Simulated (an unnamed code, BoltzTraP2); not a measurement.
## AlN: deformation potentials from strained cells

Wanted: volume and shear deformation potentials of AlN, with elastic constants from the same runs.

Program: the unnamed code. Level of theory: DFT LDA, scalar-relativistic, plane waves, PAW. Results are calculated unless marked as measured.

The database entry behind the starting cell differs from later determinations by our own check (inner coordinate u about 0.002 short), so it need not match the best structure at ambient conditions.

### Step 1. The starting structure

The structure is hexagonal, space group P6_3mc (No. 186). Conventional cell: a = 3.113 Å, b = 3.113 Å, c = 4.981 Å, α = 90.00°, β = 90.00°, γ = 120.00°. Nearest to Al lie 4 N at 1.89 Å. Nearest to N lie 4 Al at 1.89 Å. Farther neighbours and most contacts between anions are not listed.

### Step 2. Run at the given cell

The cell keeps its given size, so that the results do not carry the functional's error in volume. The ions relax in it.

File input.yaml:

```yaml
crystal:
  lattice:
    - [3.113, 0.0, 0.0]
    - [-1.5565, 2.695937, 0.0]
    - [0.0, 0.0, 4.981]
  atoms:
    - { symbol: Al, position: [0.333333, 0.666667, 0.0] }
    - { symbol: Al, position: [0.666667, 0.333333, 0.5] }
    - { symbol: "N", position: [0.333333, 0.666667, 0.38] }
    - { symbol: "N", position: [0.666667, 0.333333, 0.88] }
kpoints:
  mp_grid: { grid: [9, 9, 6] }
hamiltonian:
  xc: lda
scf:
  occupations: { method: gaussian, width: 0.02 }
output:
  forces: true
  stress: true
  eigenvalues: true
  populations: true
relax:
  adjacent_minimum: "off"
  f_tol: 0.001
  max_steps: 60
```

Command:

```sh
$ dft run input.yaml --threads 4 --pin off --max-ram 9216MiB --backend cpu --events-out ev --progress --plain --runs-dir out
```

Numbers of over 12 decimals in the logs are rounded to 6 here.

Output:

```text
[...]
atoms:
    - { symbol: Al, position: [0.333333, 0.666667, -0.000933049] }
    - { symbol: Al, position: [0.666667, 0.333333, 0.499067] }
    - { symbol: N, position: [0.333333, 0.666667, 0.380933] }
    - { symbol: N, position: [0.666667, 0.333333, 0.880933] }
--- Löwdin populations: 4 sites ---
  site symbol       q [e]
     0     Al      1.9326
     1     Al      1.9326
     2      N      6.0035
     3      N      6.0035
  spilling = 0.007985 (of n_electrons = 16.000000)
[key lines of the parts left out:]
SCF converged after 7 iterations
Free energy (F): -1779.699798 eV
Fermi energy:    8.957650 eV
P = ⅓ Tr σ = -4.6895 GPa (-46.895 kbar)
```

Run time: 3.3 s. Hardware: 4 threads of Arm Neoverse V1, shared host; peak memory 0.34 GiB.

Step by step:

```tsv
step	energy less that of the first step (eV)	largest force component (eV/Å)
1	0.0000	0.1166
2	-0.0005	0.0864
3	-0.0011	0.0020
4	-0.0011	0.0020
5	-0.0011	0.0000
```

The run keeps the 12 symmetry operations that it works with, so distortions that break them were not tested.

Numbers from this step:

```
free energy                         : -1779.6998 eV
pressure                            : -4.690 GPa
energy per atom                     : -444.9249 eV
volume per atom                     : 10.45 Å³
VBM k                               : 0, 0, 0
CBM k                               : 0, 0, 0
gap on the ground-state mesh        : 4.211 eV
direct gap on the ground-state mesh : 4.211 eV
```

The relaxation ends 0.3 meV an atom lower, with a largest force component of 2.2e-5 eV/Å.

### Step 3. Effective masses

Central differences along 13 directions give the curvature at each extremum. Two step lengths are used, which the caption names.

File input.yaml:

```yaml
crystal:
  lattice:
    - [3.1129999527, 0.0, 0.0]
    - [-1.5564999763, 2.695937041, 0.0]
    - [0.0, 0.0, 4.981]
  atoms:
    - { symbol: Al, position: [0.3333333333, 0.6666666667, -0.0009330494] }
    - { symbol: Al, position: [0.6666666667, 0.3333333333, 0.4990669506] }
    - { symbol: "N", position: [0.3333333333, 0.6666666667, 0.3809330494] }
    - { symbol: "N", position: [0.6666666667, 0.3333333333, 0.8809330494] }
kpoints:
  mp_grid: { grid: [9, 9, 6] }
hamiltonian:
  xc: lda
scf:
  occupations: { method: gaussian, width: 0.01 }
  n_extra_bands: 10
output:
  eigenvalues: true
  eigenstates:
    kpoints:
      - [0.0, 0.0, 0.0]
      - [0.003963595, -0.001981797, 0.0]
      - [0.0, 0.003432574, 0.0]
      - [0.0, 0.0, 0.006342006]
      - [0.002802685, 0.001025854, 0.0]
      - [0.002802685, -0.003828538, 0.0]
      - [0.002802685, -0.001401342, 0.004484476]
      - [0.002802685, -0.001401342, -0.004484476]
      [... 204 more points cut here ...]
checkpoint:
  read: start.run
  write: ck
  compress: false
  write_wavefunctions: false
  write_every: 100000
```

Output:

```text
[...]
Crystal: 4 atoms, lattice volume = 41.803 Å³
Basis set: ecut = 420 eV, 809 PW (Γ)
Bands: 18, of which v1, the nominal top of the filled ones, is band 8 counted from 1 (7 counted from 0)
Symmetry: 12 space group operations
[...]
k-points: 48 of 486 (time reversal used)
[...]
--- Band table (eV; the first three rows and the last of 48) ---
  k-point 0: bands = [... 4 lower, 5.9764, 6.6310, 6.6310, 6.8522, 11.0631, 13.3840, 17.3212, 17.7949, ... 6 higher]
  k-point 1: bands = [... 4 lower, 6.0183, 6.2543, 6.5844, 6.5844, 11.5458, 13.4571, 17.1440, 17.7652, ... 6 higher]
  k-point 2: bands = [... 4 lower, 6.1328, 6.1328, 6.4597, 6.4597, 12.4764, 13.5409, 16.8516, 17.8059, ... 6 higher]
  k-point 47: bands = [... 4 lower, 2.9548, 2.9548, 6.0510, 6.0510, 14.1383, 14.1383, 14.5513, 14.5513, ... 6 higher]
[key lines of the parts left out:]
SCF converged after 6 iterations
Free energy (F): -1779.699798 eV
Fermi energy:    8.957650 eV
```

Elapsed: 3.4 s, on 4 threads; peak memory 0.32 GiB; 13 s of CPU time.

This step gave:

| Property | Result |
| --- | --- |
| gap | 4.211 eV |
| least direct gap at the extrema | 4.211 eV |

Principal masses from central differences at 0.008 and 0.03 1/Å; none where several bands meet, where no mass tensor could be fitted or where the gap at the point is too small for a parabola. Band extrema:

```tsv
band	point	k1	k2	k3	valleys in the zone	degeneracy	E - E_VBM (eV)	direct gap there (eV)	m1 (m_e)	m2 (m_e)	m3 (m_e)	DOS mass of one valley (m_e)	conductivity mass (m_e)	non-parabolicity (1/eV)
conduction	Γ	0	0	0	1	1	4.211	4.211	0.299	0.31	0.31	0.306	0.306	-
conduction	(0,-0.5,0.34)	0	-0.5	0.3353	6	1	4.849	5.936	0.4	0.441	0.816	0.524	0.501	-
conduction	K	0.3333	0.3333	0	2	1	4.916	7.321	0.394	0.641	0.642	0.545	0.53	-
valence	Γ	0	0	0	1	1	0	4.211	0.233	2.44	2.44	1.12	0.588	-
```

The refined gap is 4.211 eV, within a few meV of the value on the ground-state mesh.

### Step 4. Strained cell: uniform, +0.5 %

Uniform scaling of the cell gives the volume potentials and the stiffness against it.

The cell differs from the one that the last finished run ended in (a 3.113 → 3.129 Å, b 3.113 → 3.129 Å, c 4.981 → 5.006 Å).

File input.yaml:

```yaml
crystal:
  lattice:
    - [3.1285649524, 0.0, 0.0]
    - [-1.5642824762, 2.7094167262, 0.0]
    - [0.0, 0.0, 5.005905]
  atoms:
    - { symbol: Al, position: [0.3333333333, 0.6666666667, -0.0009330494] }
    - { symbol: Al, position: [0.6666666667, 0.3333333333, 0.4990669506] }
    - { symbol: "N", position: [0.3333333333, 0.6666666667, 0.3809330494] }
    - { symbol: "N", position: [0.6666666667, 0.3333333333, 0.8809330494] }
kpoints:
  mp_grid: { grid: [6, 6, 4] }
hamiltonian:
  xc: lda
scf:
  occupations: { method: gaussian, width: 0.01 }
  n_extra_bands: 7
output:
  forces: true
  stress: true
  eigenvalues: true
  eigenstates:
    kpoints:
      - [0.0, 0.0, 0.0]
      - [0.5, 0.5, -0.335347908]
      - [0.0, 0.5, -0.335347908]
      - [0.5, 0.0, -0.335347908]
      - [0.0, 0.0, 0.0]
  write_potential: true
  volumetric_format: npy
relax:
  adjacent_minimum: "off"
  f_tol: 0.002
  max_steps: 30
```

Output:

```text
[...]
Crystal: 4 atoms, lattice volume = 42.433 Å³
Basis set: ecut = 420 eV, 833 PW (Γ)
Bands: 15, of which v1, the nominal top of the filled ones, is band 8 counted from 1 (7 counted from 0)
Symmetry: 12 space group operations
[...]
k-points: 21 of 144 (time reversal used)
[...]
--- Relaxed structure (3 steps of the walk, 3 accepted, 0 SCFs on fresh bases) ---
  F+E_penalty+E_count = -1779.67445685 eV   max|allowed force component| = 1.843e-7 eV/Å
  atoms:
    - { symbol: Al, position: [0.333333, 0.666667, -0.000887752] }
    - { symbol: Al, position: [0.666667, 0.333333, 0.499112] }
    - { symbol: N, position: [0.333333, 0.666667, 0.380888] }
    - { symbol: N, position: [0.666667, 0.333333, 0.880888] }
[key lines of the parts left out:]
SCF converged after 7 iterations
Free energy (F): -1779.674457 eV
Fermi energy:    8.733645 eV
P = ⅓ Tr σ = -7.4915 GPa (-74.915 kbar)
```

It took 1.4 s on 4 threads; peak memory 0.3 GiB.

No atom moved by 0.005 Å in the relaxation.

A gap read on the k-mesh alone can miss the band edges.

From the run's Fermi level; bands 1 to 8 are filled. Levels at the listed points:

```tsv
k1	k2	k3	band 6 (eV)	band 7 (eV)	band 8 (eV)	band 9 (eV)	band 10 (eV)	band 11 (eV)
0	0	0	-2.256	-2.256	-2.041	2.041	4.363	8.31
0.5	0.5	-0.3353	-3.829	-3.149	-3.115	2.765	3.604	6.746
0	0.5	-0.3353	-3.829	-3.149	-3.115	2.765	3.604	6.746
0.5	0	-0.3353	-3.829	-3.149	-3.115	2.765	3.604	6.746
0	0	0	-2.256	-2.256	-2.041	2.041	4.363	8.31
```

The pressure is -7.49 GPa.

### Step 5. Strained cell: uniform, -0.5 %

The same strain reversed: the difference of the two runs gives the linear term.

The cell differs from the one that the last finished run ended in (a 3.129 → 3.097 Å, b 3.129 → 3.097 Å, c 5.006 → 4.956 Å).

Changes to input.yaml since step 4:

```diff
@@ -2,5 +2,5 @@
   lattice:
-    - [3.1285649524, 0.0, 0.0]
-    - [-1.5642824762, 2.7094167262, 0.0]
-    - [0.0, 0.0, 5.005905]
+    - [3.0974349529, 0.0, 0.0]
+    - [-1.5487174765, 2.6824573558, 0.0]
+    - [0.0, 0.0, 4.956095]
   atoms:
```

Output:

```text
[...]
Crystal: 4 atoms, lattice volume = 41.179 Å³
Basis set: ecut = 420 eV, 785 PW (Γ)
Bands: 15, of which v1, the nominal top of the filled ones, is band 8 counted from 1 (7 counted from 0)
Symmetry: 12 space group operations
[...]
k-points: 21 of 144 (time reversal used)
[...]
--- Relaxed structure (3 steps of the walk, 3 accepted, 0 SCFs on fresh bases) ---
  F+E_penalty+E_count = -1779.71092472 eV   max|allowed force component| = 5.713e-6 eV/Å
  atoms:
    - { symbol: Al, position: [0.333333, 0.666667, -0.000993157] }
    - { symbol: Al, position: [0.666667, 0.333333, 0.499007] }
    - { symbol: N, position: [0.333333, 0.666667, 0.380993] }
    - { symbol: N, position: [0.666667, 0.333333, 0.880993] }
[key lines of the parts left out:]
SCF converged after 7 iterations
Free energy (F): -1779.710925 eV
Fermi energy:    9.186312 eV
P = ⅓ Tr σ = -1.7221 GPa (-17.221 kbar)
```

Elapsed: 1.5 s, on 4 threads; peak memory 0.3 GiB; 4.8 s of CPU time.

No atom moved by 0.005 Å in the relaxation.

From the run's Fermi level; bands 1 to 8 are filled. Levels at the listed points:

```tsv
k1	k2	k3	band 6 (eV)	band 7 (eV)	band 8 (eV)	band 9 (eV)	band 10 (eV)	band 11 (eV)
0	0	0	-2.398	-2.398	-2.171	2.171	4.49	8.419
0.5	0.5	-0.3353	-3.998	-3.304	-3.27	2.72	3.578	6.801
0	0.5	-0.3353	-3.998	-3.304	-3.27	2.72	3.578	6.801
0.5	0	-0.3353	-3.998	-3.304	-3.27	2.72	3.578	6.801
0	0	0	-2.398	-2.398	-2.171	2.171	4.49	8.419
```

The pressure is -1.72 GPa.

### Step 6. Strained cell: along x, +0.5 %

A stretch along x gives the potentials and stresses for that axis.

The cell differs from the one that the last finished run ended in (a 3.097 → 3.129 Å, b 3.097 → 3.117 Å, c 4.956 → 4.981 Å).

Changes to input.yaml since step 5:

```diff
@@ -2,5 +2,5 @@
   lattice:
-    - [3.0974349529, 0.0, 0.0]
-    - [-1.5487174765, 2.6824573558, 0.0]
-    - [0.0, 0.0, 4.956095]
+    - [3.1285649524, 0.0, 0.0]
+    - [-1.5642824762, 2.695937041, 0.0]
+    - [0.0, 0.0, 4.981]
   atoms:
```

Output:

```text
[...]
Crystal: 4 atoms, lattice volume = 42.012 Å³
Basis set: ecut = 420 eV, 825 PW (Γ)
Bands: 15, of which v1, the nominal top of the filled ones, is band 8 counted from 1 (7 counted from 0)
Symmetry: 4 space group operations
[...]
k-points: 39 of 144 (time reversal used)
[...]
--- Relaxed structure (3 steps of the walk, 3 accepted, 0 SCFs on fresh bases) ---
  F+E_penalty+E_count = -1779.69086977 eV   max|allowed force component| = 1.968e-4 eV/Å
  atoms:
    - { symbol: Al, position: [0.333192, 0.666384, -0.00114425] }
    - { symbol: Al, position: [0.666808, 0.333616, 0.498856] }
    - { symbol: N, position: [0.332873, 0.665747, 0.381144] }
    - { symbol: N, position: [0.667127, 0.334253, 0.881144] }
[key lines of the parts left out:]
SCF converged after 6 iterations
Free energy (F): -1779.690870 eV
Fermi energy:    8.891577 eV
P = ⅓ Tr σ = -5.6795 GPa (-56.795 kbar)
```

The job ended after 2.1 s (4 threads; peak memory 0.32 GiB).

Hardly anything moved in the relaxation; the energy changed by under 0.2 meV an atom.

From the run's Fermi level; bands 1 to 8 are filled. Levels at the listed points:

```tsv
k1	k2	k3	band 6 (eV)	band 7 (eV)	band 8 (eV)	band 9 (eV)	band 10 (eV)	band 11 (eV)
0	0	0	-2.333	-2.301	-2.077	2.077	4.373	8.354
0.5	0.5	-0.3353	-3.884	-3.197	-3.166	2.757	3.6	6.764
0	0.5	-0.3353	-3.939	-3.245	-3.161	2.743	3.562	6.76
0.5	0	-0.3353	-3.884	-3.197	-3.166	2.757	3.6	6.764
0	0	0	-2.333	-2.301	-2.077	2.077	4.373	8.354
```

### Step 7. Strained cell: along x, -0.5 %

The same strain reversed: the difference of the two runs gives the linear term.

The cell differs from the one that the last finished run ended in (a 3.129 → 3.097 Å, b 3.117 → 3.109 Å, γ 120.1 → 119.9°).

Changes to input.yaml since step 6:

```diff
@@ -2,4 +2,4 @@
   lattice:
-    - [3.1285649524, 0.0, 0.0]
-    - [-1.5642824762, 2.695937041, 0.0]
+    - [3.0974349529, 0.0, 0.0]
+    - [-1.5487174765, 2.695937041, 0.0]
     - [0.0, 0.0, 4.981]
```

Output:

```text
[...]
Crystal: 4 atoms, lattice volume = 41.594 Å³
Basis set: ecut = 420 eV, 801 PW (Γ)
Bands: 15, of which v1, the nominal top of the filled ones, is band 8 counted from 1 (7 counted from 0)
Symmetry: 4 space group operations
[...]
k-points: 39 of 144 (time reversal used)
[...]
--- Relaxed structure (4 steps of the walk, 4 accepted, 0 SCFs on fresh bases) ---
  F+E_penalty+E_count = -1779.70356001 eV   max|allowed force component| = 1.369e-4 eV/Å
  atoms:
    - { symbol: Al, position: [0.333485, 0.666971, -0.000733527] }
    - { symbol: Al, position: [0.666515, 0.333029, 0.499266] }
    - { symbol: N, position: [0.333792, 0.667585, 0.380734] }
    - { symbol: N, position: [0.666208, 0.332415, 0.880734] }
[key lines of the parts left out:]
SCF converged after 7 iterations
Free energy (F): -1779.703560 eV
Fermi energy:    9.024912 eV
P = ⅓ Tr σ = -3.6991 GPa (-36.991 kbar)
```

The job ended after 2.8 s (4 threads; peak memory 0.32 GiB; 9.9 s of CPU time).

Hardly anything moved in the relaxation; the energy changed by under 0.2 meV an atom.

From the run's Fermi level; bands 1 to 8 are filled. Levels at the listed points:

```tsv
k1	k2	k3	band 6 (eV)	band 7 (eV)	band 8 (eV)	band 9 (eV)	band 10 (eV)	band 11 (eV)
0	0	0	-2.352	-2.319	-2.133	2.133	4.478	8.373
0.5	0.5	-0.3353	-3.941	-3.255	-3.218	2.728	3.583	6.784
0	0.5	-0.3353	-3.885	-3.224	-3.205	2.742	3.619	6.79
0.5	0	-0.3353	-3.941	-3.255	-3.218	2.728	3.583	6.784
0	0	0	-2.352	-2.319	-2.133	2.133	4.478	8.373
```

### Step 8. Strained cell: along z, +0.5 %

A stretch along z gives the potentials and stresses for that axis.

The cell differs from the one that the last finished run ended in (a 3.097 → 3.113 Å, c 4.981 → 5.006 Å; other edges change by under 0.2 %).

Changes to input.yaml since step 7:

```diff
@@ -2,5 +2,5 @@
   lattice:
-    - [3.0974349529, 0.0, 0.0]
-    - [-1.5487174765, 2.695937041, 0.0]
-    - [0.0, 0.0, 4.981]
+    - [3.1129999527, 0.0, 0.0]
+    - [-1.5564999763, 2.695937041, 0.0]
+    - [0.0, 0.0, 5.005905]
   atoms:
```

Output:

```text
[...]
Crystal: 4 atoms, lattice volume = 42.012 Å³
Basis set: ecut = 420 eV, 833 PW (Γ)
Bands: 15, of which v1, the nominal top of the filled ones, is band 8 counted from 1 (7 counted from 0)
Symmetry: 12 space group operations
[...]
k-points: 21 of 144 (time reversal used)
[...]
--- Relaxed structure (3 steps of the walk, 3 accepted, 0 SCFs on fresh bases) ---
  F+E_penalty+E_count = -1779.69144359 eV   max|allowed force component| = 4.498e-4 eV/Å
  atoms:
    - { symbol: Al, position: [0.333333, 0.666667, -0.000485411] }
    - { symbol: Al, position: [0.666667, 0.333333, 0.499515] }
    - { symbol: N, position: [0.333333, 0.666667, 0.380485] }
    - { symbol: N, position: [0.666667, 0.333333, 0.880485] }
[key lines of the parts left out:]
SCF converged after 6 iterations
Free energy (F): -1779.691444 eV
Fermi energy:    8.865021 eV
P = ⅓ Tr σ = -5.5944 GPa (-55.944 kbar)
```

Elapsed: 1.4 s, on 4 threads; peak memory 0.3 GiB.

(Continued in part 2 of 2.)

[Launcher and loader lines and one remark on files are left out of these logs.]

[Logs are printed without paths, hosts, clocks, repeated set-up lines and the standing remarks that a program may print on its own settings, such as how far it seeks lower states.]

[Hosts, paths, dates, database ids (printed as entryN), source tags and the programs' standing remarks are cut or masked in the printed files.]
